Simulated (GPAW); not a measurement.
Planning a run of GPAW 26.7.0 on GaP (R-3m). The input:

```python
import json
import numpy as np
from gpaw.mpi import world
from ase import Atoms
from gpaw import GPAW, PW, FermiDirac

atoms = Atoms(['Ga', 'Ga', 'P', 'P'],
    cell=[[1.9430151755, 1.1218003346, 6.4308101003],
      [-1.9430151755, 1.1218003346, 6.4308101003],
      [0.0000000000, -2.2436006692, 6.4308101003]],
    scaled_positions=[[0.4353720000, 0.4353720000, 0.4353720000],
      [0.5646280000, 0.5646280000, 0.5646280000],
      [0.0573890000, 0.0573890000, 0.0573890000],
      [0.9426110000, 0.9426110000, 0.9426110000]],
    pbc=(True, True, True))
calc = GPAW(mode=PW(450),
    xc='LDA',
    kpts={'size': (8, 8, 8), 'gamma': True},
    occupations=FermiDirac(0.001),
    nbands=-8,
    convergence={'density': 1e-6, 'bands': -3},
    maxiter=100,
    txt='gs.txt')
atoms.calc = calc
res = {'energy': atoms.get_potential_energy()}
kpts = calc.get_ibz_k_points()
res['kpts'] = kpts
res['eigenvalues'] = [calc.get_eigenvalues(kpt=k) for k in range(len(kpts))]
res['n_electrons'] = calc.get_number_of_electrons()
calc.write('gs.gpw')

if world.rank == 0:
    with open('result.json', 'w') as f:
        json.dump(res, f, default=lambda x: x.tolist())
```

```sh
mpirun -n 4 gpaw python run.py
```

Q: Estimate wall time and host memory on 4 MPI ranks of Arm Neoverse V2, shared host.

It took 21 s; on shared hardware allow 10 s to 42 s. Peak host memory was 0.84 GiB.

[Paths, hosts, dates, memory and timing lines, banners, echoed tables and standing remarks are left out of the program output.]

[Logs are printed without paths, hosts, clocks, repeated set-up lines and the standing remarks that a program may print on its own settings, such as how far it seeks lower states.]

[Runs of the session that timed out or met a known fault of the program may be left out.]

[Hosts, paths, dates, database ids (printed as entryN), source tags and the programs' standing remarks are cut or masked in the printed files.]
